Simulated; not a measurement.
## TeWSe (model structure) sheet: optical absorption

Aim: how much light one layer of TeWSe (model structure) absorbs, and at which energies. The cell was made here by substitution or stacking, whether or not such a phase is known.

Calculated with an electronic-structure code; DFT, PBE, plane-wave PAW, default files, scalar-relativistic, independent-particle optical response without local fields.

### Step 1. The structure

The cell holds 3 atoms: 1 W, 1 Te and 1 Se. Its edges and angles: a = 3.429 Å, b = 3.429 Å, c = 30.708 Å, α = 90.0°, β = 90.0°, γ = 120.0°. The Te of the upper face replaced by Se in a single layer of Te2W. Vacuum lies along c. The height across the vacuum is the one that the program set for its solve, not the one typed.

### Step 2. Relaxation

Spectra hang on bond lengths, so the cell is first brought to its minimum.

This step: DFT, PBE, plane-wave PAW, default files, scalar-relativistic, relaxation.

File input.yaml:

```yaml
crystal:
  lattice:
    - [3.42890191, 0.0, 0.0]
    - [-1.71445096, 2.96951616, 0.0]
    - [0.0, 0.0, 19.58657358]
  atoms:
    - { symbol: W, position: [0.66666667, 0.33333333, 0.5] }
    - { symbol: Te, position: [0.0, 0.0, 0.41182941] }
    - { symbol: Se, position: [0.0, 0.0, 0.58817059] }
  periodic: [true, true, false]
kpoints:
  mp_grid: { grid: [8, 8, 1] }
scf:
  occupations: { method: fermi_dirac, width: 0.05 }
hamiltonian:
  xc: pbe
  pseudopotentials: { kind: paw }
output:
  forces: true
  stress: true
relax:
  f_tol: 0.02
  max_steps: 50
  cell: {}
```

Command:

```bash
$ dft run input.yaml --threads 4 --pin off --max-ram 8192MiB --backend cpu --events-out ev --progress --plain --runs-dir out
```

Numbers of over 12 decimals in the logs are rounded to 6 here.

The program printed:

```text
Warning: crystal.periodic: the lattice vector that does not repeat stood 0.000° off the slab's normal, 19.587 Å along it as the deck builds it. The run solves the slab on a vector along the normal, 30.708 Å long, with every atom where it was (on the deck's vector they left 16.13 Å outside them, and the widest stretch free of ions among them is 1.73 Å). A fractional position that the run reports is one of the run's ce [...]
crystal.periodic: the lattice vector that does not repeat stood 0.000° off the slab's normal, 19.587 Å along it as the deck builds it. The run solves the slab on a vector along the normal, 30.708 Å long, with every atom where it was (on the deck's vector they left 16.13 Å outside them, and the widest stretch free of ions among them is 1.73 Å). A fractional position that the run reports is one of the run's cell, which [...]
Engine: dft, x86_64-unknown-linux-gnu
Pseudopotentials: kind: paw
Pseudopotential: W, paw, valence charge 14, recommended cutoff 420 eV (normal), W.paw
Pseudopotential: Te, paw, valence charge 16, recommended cutoff 420 eV (normal), Te.paw
Pseudopotential: Se, paw, valence charge 16, recommended cutoff 420 eV (normal), Se.paw
Functional definition: PBE
  parameter kappa = 0.804
  parameter beta = 0.066725
  exchange = pbe_x(kappa = kappa, mu = beta*pi^2/3)
  correlation = pbe_c(beta = beta)
Crystal: 3 atoms, lattice volume = 312.673 Å³
Basis set: ecut = 420 eV, 6091 PW (Γ), exchange–correlation on 48×48×432 points (8 copies of the dense FFT grid, shifted against one another)
Bands: 28, of which v1, the nominal top of the filled ones, is band 23 counted from 1 (22 counted from 0)
Symmetry: 6 space group operations
Space group: P3m1 (ITA 156), of the structure as read, at distance tolerance 6.8e-5 Å
k-points: 10 of 64 (time reversal used)
Non-local potential: W, projectors of the file, l = 0: 3, l = 1: 2, l = 2: 2, l = 3: 1
Non-local potential: Te, projectors of the file, l = 0: 2, l = 1: 2, l = 2: 2, l = 3: 2
Non-local potential: Se, projectors of the file, l = 0: 2, l = 1: 2, l = 2: 3, l = 3: 1
PAW form: soft (Blöchl's): semilocal exchange-correlation on the pseudo side does not see the compensation charge
PAW one-centre angular grid: W, 590 points (default); XC on 64 Gauss nodes
PAW one-centre angular grid: Te, 590 points (default); XC on 64 Gauss nodes
PAW one-centre angular grid: Se, 590 points (default); XC on 64 Gauss nodes
Initial density: superposition of atomic densities (neutral atoms: chi_scale 0, normalization atom), corrected by the library's trained network
Initial wavefunctions: pseudopotential atomic-orbital guess
Functional: x = pbe(κ = 0.804, μ = 0.219515), c = pbe(β = 0.066725)
SCF iter   1: F=—  HF=-22834.484602 eV  |F-HF|=—  |Δ(HF+E_count)|=         —  Δρ=2.23e-3  dr2=1.39e-2  ethr=1.77e-3  ⟨swp⟩=14.8  Hψ=2019  notcnv=0
preconditioner: auto → Resta (q_TF=auto, 1.982 Å⁻¹)  ε∞=2.2  [insulator: Δε(μ)=1.655 eV  Ē_g=8.136 eV  σ=0.050 eV  W_gap=1.00  n_scr=18 (ndim 8)  ℏωp=8.9 eV  f_vac=0.760  D(μ)=0.00/eV (n_scr^D=0)  ε∞_Penn≈2.2  vacuum switching on, ρ_ref=4.8e-3 e/Å³]
SCF iter   2: F=—  HF=-22834.493280 eV  |F-HF|=—  |Δ(HF+E_count)|=   8.68e-3  Δρ=1.32e-3  dr2=2.53e-2  ethr=3.01e-5  ⟨swp⟩=3.8  Hψ=785  notcnv=0  defer=1
SCF iter   3: F=—  HF=-22834.492991 eV  |F-HF|=—  |Δ(HF+E_count)|=   2.88e-4  Δρ=9.62e-4  dr2=8.60e-3  ethr=3.01e-5  ⟨swp⟩=3.0  Hψ=484  notcnv=0  defer=1
SCF iter   4: F=—  HF=-22834.493535 eV  |F-HF|=—  |Δ(HF+E_count)|=   5.44e-4  Δρ=5.15e-4  dr2=1.83e-3  ethr=1.87e-5  ⟨swp⟩=2.6  Hψ=409  notcnv=0  defer=1
SCF iter   5: F=—  HF=-22834.493597 eV  |F-HF|=—  |Δ(HF+E_count)|=   6.16e-5  Δρ=1.48e-4  dr2=1.00e-4  ethr=3.98e-6  ⟨swp⟩=3.0  Hψ=425  notcnv=0  defer=1
SCF iter   6: F=—  HF=-22834.493590 eV  |F-HF|=—  |Δ(HF+E_count)|=   6.93e-6  Δρ=4.49e-5  dr2=6.34e-6  ethr=2.17e-7  ⟨swp⟩=3.0  Hψ=488  notcnv=0  defer=1
SCF iter   7: F=—  HF=-22834.493594 eV  |F-HF|=—  |Δ(HF+E_count)|=   4.08e-6  Δρ=1.06e-5  dr2=5.17e-7  ethr=1.38e-8  ⟨swp⟩=3.3  Hψ=559  notcnv=0  defer=1
SCF iter   8: F=-22834.493595 eV  HF=-22834.493595 eV  |F-HF|=4.44e-8  |Δ(HF+E_count)|=   8.06e-7  Δρ=3.26e-6  dr2=5.36e-8  ethr=2.17e-10  ⟨swp⟩=8.1  Hψ=1370  notcnv=0
SCF 1 converged in 8 iterations: F = -22834.493595 eV  dr2 = 5.36e-8
  greatest PAW one-centre occupation: 1.000 electrons in one spin orbital (limit 2), on the Se atom at site 2 (counted from 0), in its partial waves of l = 2
relax step   1: F+E_penalty+E_count = -22834.49359508 eV  Δ(F+E_penalty+E_count) = +0.000e0 eV  max|allowed force component| = 3.302e0 eV/Å  Δτ_max = 0.0000 Å  P = +1.983 N/m  Ω = 312.673 Å³  fix = [c, alpha, beta]  reactions: c +0.000 N/m  (8 SCF iters, dr2 threshold 1.00e-7 eV, accepted)
Crystal: 3 atoms, lattice volume = 314.767 Å³
Basis set: ecut = 420 eV, 6115 PW (Γ), exchange–correlation on 48×48×432 points (8 copies of the dense FFT grid, shifted against one another)
Initial density: handed on by an earlier stage of this run
Initial wavefunctions: those handed on with the density
iter 1 solved again at ethr=5.45e-4 eV; its pass at ethr=3.10e-3 eV (dr2=2.51e-1 eV) is discarded
SCF iter   1: F=—  HF=-22834.409521 eV  |F-HF|=—  |Δ(HF+E_count)|=         —  Δρ=5.46e-3  dr2=2.47e-1  ethr=5.45e-4  ⟨swp⟩=1.7  Hψ=2073  notcnv=0
preconditioner: auto → Resta (q_TF=auto, 1.980 Å⁻¹)  ε∞=2.3  [insulator: Δε(μ)=0.989 eV  Ē_g=7.931 eV  σ=0.050 eV  W_gap=1.00  n_scr=18 (ndim 8)  ℏωp=8.9 eV  f_vac=0.754  D(μ)=0.00/eV (n_scr^D=0)  ε∞_Penn≈2.3  vacuum switching on, ρ_ref=4.6e-3 e/Å³]
SCF iter   2: F=—  HF=-22834.426494 eV  |F-HF|=—  |Δ(HF+E_count)|=   1.70e-2  Δρ=4.08e-3  dr2=5.94e-1  ethr=5.36e-4  ⟨swp⟩=4.5  Hψ=539  notcnv=0  recentre
SCF iter   3: F=—  HF=-22834.388637 eV  |F-HF|=—  |Δ(HF+E_count)|=   3.79e-2  Δρ=3.26e-3  dr2=1.00e-1  ethr=5.36e-4  ⟨swp⟩=3.9  Hψ=556  notcnv=0  defer=1
SCF iter   4: F=—  HF=-22834.380612 eV  |F-HF|=—  |Δ(HF+E_count)|=   8.02e-3  Δρ=1.49e-3  dr2=1.23e-2  ethr=2.18e-4  ⟨swp⟩=3.0  Hψ=454  notcnv=0  defer=1
SCF iter   5: F=—  HF=-22834.380062 eV  |F-HF|=—  |Δ(HF+E_count)|=   5.51e-4  Δρ=3.63e-4  dr2=3.38e-4  ethr=2.67e-5  ⟨swp⟩=2.2  Hψ=403  notcnv=0  defer=1
SCF iter   6: F=—  HF=-22834.380081 eV  |F-HF|=—  |Δ(HF+E_count)|=   1.92e-5  Δρ=9.57e-5  dr2=4.29e-5  ethr=7.35e-7  ⟨swp⟩=3.3  Hψ=532  notcnv=0  defer=1
SCF iter   7: F=—  HF=-22834.380071 eV  |F-HF|=—  |Δ(HF+E_count)|=   9.97e-6  Δρ=2.38e-5  dr2=2.21e-6  ethr=9.32e-8  ⟨swp⟩=2.5  Hψ=417  notcnv=0  defer=1
[...]
SCF iter   1: F=—  HF=-22834.699462 eV  |F-HF|=—  |Δ(HF+E_count)|=         —  Δρ=2.68e-3  dr2=5.04e-2  ethr=1.15e-4  ⟨swp⟩=2.6  Hψ=1900  notcnv=0
preconditioner: auto → Resta (q_TF=auto, 1.980 Å⁻¹)  ε∞=2.3  [insulator: Δε(μ)=1.566 eV  Ē_g=7.927 eV  σ=0.050 eV  W_gap=1.00  n_scr=18 (ndim 8)  ℏωp=8.9 eV  f_vac=0.757  D(μ)=0.00/eV (n_scr^D=0)  ε∞_Penn≈2.3  vacuum switching on, ρ_ref=4.6e-3 e/Å³]
SCF iter   2: F=—  HF=-22834.701573 eV  |F-HF|=—  |Δ(HF+E_count)|=   2.11e-3  Δρ=1.91e-3  dr2=1.00e-1  ethr=1.10e-4  ⟨swp⟩=3.9  Hψ=519  notcnv=0
SCF iter   3: F=—  HF=-22834.693719 eV  |F-HF|=—  |Δ(HF+E_count)|=   7.85e-3  Δρ=1.17e-3  dr2=1.06e-2  ethr=1.10e-4  ⟨swp⟩=3.4  Hψ=501  notcnv=0
SCF iter   4: F=—  HF=-22834.693054 eV  |F-HF|=—  |Δ(HF+E_count)|=   6.65e-4  Δρ=6.53e-4  dr2=3.86e-3  ethr=2.30e-5  ⟨swp⟩=2.9  Hψ=471  notcnv=0
SCF iter   5: F=—  HF=-22834.692657 eV  |F-HF|=—  |Δ(HF+E_count)|=   3.97e-4  Δρ=1.85e-4  dr2=8.24e-5  ethr=8.40e-6  ⟨swp⟩=2.8  Hψ=421  notcnv=0  defer=1
SCF iter   6: F=—  HF=-22834.692640 eV  |F-HF|=—  |Δ(HF+E_count)|=   1.77e-5  Δρ=6.75e-5  dr2=3.09e-5  ethr=1.79e-7  ⟨swp⟩=4.2  Hψ=582  notcnv=0  defer=1
SCF iter   7: F=—  HF=-22834.692637 eV  |F-HF|=—  |Δ(HF+E_count)|=   2.51e-6  Δρ=1.72e-5  dr2=3.21e-6  ethr=6.72e-8  ⟨swp⟩=2.6  Hψ=384  notcnv=0  defer=1
SCF iter   8: F=—  HF=-22834.692634 eV  |F-HF|=—  |Δ(HF+E_count)|=   3.38e-6  Δρ=8.82e-6  dr2=7.67e-7  ethr=6.97e-9  ⟨swp⟩=2.8  Hψ=501  notcnv=0  defer=1
SCF iter   9: F=—  HF=-22834.692634 eV  |F-HF|=—  |Δ(HF+E_count)|=   4.99e-8  Δρ=1.14e-6  dr2=8.19e-9  ethr=1.67e-9  ⟨swp⟩=2.8  Hψ=384  notcnv=0  defer=1
SCF iter  10: F=—  HF=-22834.692634 eV  |F-HF|=—  |Δ(HF+E_count)|=   2.54e-9  Δρ=3.00e-7  dr2=3.56e-10  ethr=1.78e-11  ⟨swp⟩=4.1  Hψ=620  notcnv=0  defer=1
SCF iter  11: F=-22834.692634 eV  HF=-22834.692634 eV  |F-HF|=4.00e-11  |Δ(HF+E_count)|=  9.50e-10  Δρ=6.01e-8  dr2=1.43e-11  ethr=1.00e-12  ⟨swp⟩=9.0  Hψ=2077  notcnv=0
SCF 3 converged in 11 iterations: F = -22834.692634 eV  dr2 = 1.43e-11
relax step   3: F+E_penalty+E_count = -22834.69263363 eV  Δ(F+E_penalty+E_count) = -1.990e-1 eV  max|allowed force component| = 5.620e-1 eV/Å  Δτ_max = 0.0958 Å  P = -0.961 N/m  Ω = 315.228 Å³  energy of the carried Pulay correction = -1.108e-4 eV  fix = [c, alpha, beta]  reactions: c -0.000 N/m  (11 SCF iters, accepted)
[...]
relax step   4: F+E_penalty+E_count = -22834.70492435 eV  Δ(F+E_penalty+E_count) = -1.229e-2 eV  max|allowed force component| = 1.511e-1 eV/Å  Δτ_max = 0.0321 Å  P = -0.297 N/m  Ω = 315.929 Å³  energy of the carried Pulay correction = -1.410e-4 eV  fix = [c, alpha, beta]  reactions: c -0.000 N/m  (7 SCF iters, dr2 threshold 3.00e-7 eV, accepted)
[...]
relax step   5: F+E_penalty+E_count = -22834.70598607 eV  Δ(F+E_penalty+E_count) = -1.062e-3 eV  max|allowed force component| = 5.134e-2 eV/Å  Δτ_max = 0.0087 Å  P = +0.074 N/m  Ω = 313.762 Å³  energy of the carried Pulay correction = -4.734e-5 eV  fix = [c, alpha, beta]  reactions: c +0.000 N/m  (7 SCF iters, dr2 threshold 3.00e-7 eV, accepted)
[...]
relax step   6: F+E_penalty+E_count = -22834.70606119 eV  Δ(F+E_penalty+E_count) = -7.512e-5 eV  max|allowed force component| = 3.506e-4 eV/Å  Δτ_max = 0.0020 Å  P = -0.002 N/m  Ω = 314.213 Å³  energy of the carried Pulay correction = -6.688e-5 eV  fix = [c, alpha, beta]  reactions: c -0.000 N/m  (5 SCF iters, dr2 threshold 1.65e-7 eV, accepted)
Initial wavefunctions: pseudopotential atomic-orbital guess (no wavefunctions were taken with the density)
iter 1 solved again at ethr=1.13e-7 eV; its pass at ethr=3.10e-3 eV (dr2=5.19e-5 eV) is discarded
SCF iter   1: F=—  HF=-22834.704360 eV  |F-HF|=—  |Δ(HF+E_count)|=         —  Δρ=6.62e-5  dr2=3.91e-7  ethr=1.13e-7  ⟨swp⟩=6.8  Hψ=3239  notcnv=0
preconditioner: auto → Resta (q_TF=auto, 1.981 Å⁻¹)  ε∞=2.2  [insulator: Δε(μ)=1.651 eV  Ē_g=8.033 eV  σ=0.050 eV  W_gap=1.00  n_scr=18 (ndim 8)  ℏωp=8.9 eV  f_vac=0.758  D(μ)=0.00/eV (n_scr^D=0)  ε∞_Penn≈2.2  vacuum switching on, ρ_ref=4.7e-3 e/Å³]
SCF iter   2: F=—  HF=-22834.705446 eV  |F-HF|=—  |Δ(HF+E_count)|=   1.09e-3  Δρ=3.32e-5  dr2=1.86e-7  ethr=8.50e-10  ⟨swp⟩=4.5  Hψ=738  notcnv=0
SCF iter   3: F=—  HF=-22834.705957 eV  |F-HF|=—  |Δ(HF+E_count)|=   5.10e-4  Δρ=1.28e-5  dr2=6.58e-7  ethr=4.04e-10  ⟨swp⟩=3.9  Hψ=510  notcnv=0  recentre
SCF iter   4: F=—  HF=-22834.706115 eV  |F-HF|=—  |Δ(HF+E_count)|=   1.59e-4  Δρ=1.59e-6  dr2=8.00e-9  ethr=4.04e-10  ⟨swp⟩=3.3  Hψ=425  notcnv=0
SCF iter   5: F=—  HF=-22834.706123 eV  |F-HF|=—  |Δ(HF+E_count)|=   8.13e-6  Δρ=3.45e-7  dr2=2.06e-9  ethr=1.74e-11  ⟨swp⟩=3.9  Hψ=531  notcnv=0
SCF iter   6: F=—  HF=-22834.706123 eV  |F-HF|=—  |Δ(HF+E_count)|=   6.17e-7  Δρ=2.73e-7  dr2=2.20e-10  ethr=4.48e-12  ⟨swp⟩=2.8  Hψ=377  notcnv=0
SCF iter   7: F=—  HF=-22834.706123 eV  |F-HF|=—  |Δ(HF+E_count)|=   4.92e-7  Δρ=8.69e-8  dr2=2.16e-11  ethr=1.00e-12  ⟨swp⟩=3.1  Hψ=420  notcnv=0
SCF iter   8: F=-22834.706123 eV  HF=-22834.706123 eV  |F-HF|=6.18e-9  |Δ(HF+E_count)|=   1.26e-7  Δρ=1.82e-8  dr2=1.11e-12  ethr=1.00e-12  ⟨swp⟩=10.4  Hψ=1662  notcnv=0
SCF 7 converged in 8 iterations: F = -22834.706123 eV  dr2 = 1.11e-12
relax step   7: F+E_penalty+E_count = -22834.70612347 eV  Δ(F+E_penalty+E_count) = -6.228e-5 eV  max|allowed force component| = 3.771e-4 eV/Å  Δτ_max = 0.0000 Å  P = -0.003 N/m  Ω = 314.213 Å³  fix = [c, alpha, beta]  reactions: c -0.000 N/m  stress off target by 2.64e-3 N/m on what of the cell is left free  SCF on the basis re-selected at this cell (its energy is not comparable with the rows above)  (8 SCF iters)
basis re-selected at this cell: Δ(F+E_penalty+E_count) = -6.228e-5 eV, ΔP = -0.000 N/m vs the last step (what re-selecting the basis moved, of the pressure what is left beyond the Pulay correction that the steps carried, after the strain that the cell walked since its last selection, with what the two solves' SCF thresholds leave and, on support functions, any second-order correction that the steps lacked; it is no m [...]
SCF converged after 8 iterations
Free energy (F): -22834.706123 eV
Harris-Foulkes:  -22834.706123 eV  (|F-HF|=6.18e-9)
Internal energy: -22834.706123 eV  (E = F + TS)
E sigma→0 (E₀):  -22834.706123 eV
Entropy (-TS):   -0.000000 eV (-0.000 meV/atom)
Fermi energy:    -4.243200 eV
--- Per-component energies (eV) ---
  E_band       = -1530.944897
  E_kinetic    = 749.584885
  E_local      = -114645.698573  (includes V_loc(G=0)·N_el)
  E_nonlocal   = -903.950362
  E_hartree    = 56998.922495
  E_xc         = -495.329335
  E_vxc        = -441.035266  (∫ρ·V_xc dr)
  E_paw        = -15137.142009  (= ΣΔE_a)
  E_vpaw       = -287.689901  (= ΣTr[D̂ρ^β])
  E_aug_tail   = -0.000832  (compensation charges beyond the density's cutoff)
  E_ewald      = 50598.907607
  E_smearing   = -0.000000  (= −TS)
  E_closure    = 0.000000  (closes the sum)
  Σ components = -22834.706123   (vs F -22834.706123, Δ=0.00e0)
--- Forces (eV/Å), atoms counted from 1 ---
  atom   1  W      0.00000000    -0.00000000     0.00006698
  atom   2  Te     0.00000000     0.00000000     0.00030987
  atom   3  Se     0.00000000     0.00000000    -0.00037725
  max |Σ_I F_I| component: 3.92e-7 eV/Å
--- 2D stress c σ (N/m, compression-positive) ---
       -0.002642       0.000000      -0.000000
        0.000000      -0.002642      -0.000000
       -0.000000      -0.000000      -0.000000
  P = ½ c Tr σ = -0.0026 N/m
--- Relaxed structure (6 steps of the walk, 5 accepted, 1 SCFs on fresh bases) ---
  F+E_penalty+E_count = -22834.70612347 eV   max|allowed force component| = 3.771e-4 eV/Å   (the final SCF, on the basis selected at the relaxed cell)
  cell:  # Å, volume = 314.2129 Å³
    - [3.437336, 2.8938520920458438e-9, 0]
    - [-1.718668, 2.976821, 0]
    - [0, 0, 30.707839]
  atoms:
    - { symbol: W, position: [0.666667, 0.333333, 0.321620] }
    - { symbol: Te, position: [2.0559685587593038e-17, -6.167905696957429e-17, 0.260640] }
    - { symbol: Se, position: [2.0559685587593038e-17, -6.167905696957429e-17, 0.374495] }
```

Wall time 18 s (4 threads of Intel Xeon Platinum 8259CL at 2.50GHz (Skylake/Cascade Lake), shared host); peak memory 0.7 GiB.

With the open boundary the program solves in a cell lengthened to 30.7 Å along the normal; volumes below are of that cell.

Relaxation path:

```tsv
step	energy less that of the first step (eV)	largest force component (eV/Å)	volume (Å³)
1	0.0000	3.3019	312.67
2	0.1135	3.4396	314.77
3	-0.1990	0.5620	315.23
4	-0.2113	0.1511	315.93
5	-0.2124	0.0513	313.76
6	-0.2125	0.0004	314.21
7*	-0.2125	0.0004	314.21
```

Relaxation steps marked * repeat the geometry before them on a plane-wave basis chosen anew for their cell, so energy and pressure can jump there. Relaxation step 2 was tried and not accepted.

Forces are held to the 6 operations that the run works with; a distortion that breaks them can't arise in this run.

```tsv
cell as run	before	after	change
a (Å)	3.429	3.437	+0.2 %
b (Å)	3.429	3.437	+0.2 %
```

The atoms that moved most (Å, along periodic axes as changes of fractional coordinates times the final cell, across vacuum about the mean position):

```tsv
atom	dx	dy	dz	length
W1	0.000	0.000	0.083	0.083
Te2	0.000	0.000	-0.063	0.063
Se3	0.000	0.000	-0.020	0.020
```

The relaxed structure:

```
W Te Se
1.0
     3.43734    0.00000    0.00000
    -1.71867    2.97682    0.00000
     0.00000    0.00000   30.70784
W Te Se
1 1 1
Direct
  0.66667 0.33333 0.32162
  0.00000 0.00000 0.26064
  0.00000 0.00000 0.37449
```

The relaxation ends with a largest force component of 3.8e-4 eV/Å.

(Continued in part 2 of 2.)

[Logs are printed without paths, hosts, clocks, repeated set-up lines and the standing remarks that a program may print on its own settings, such as how far it seeks lower states.]

[Hosts, paths, dates, database ids (printed as entryN), source tags and the programs' standing remarks are cut or masked in the printed files.]
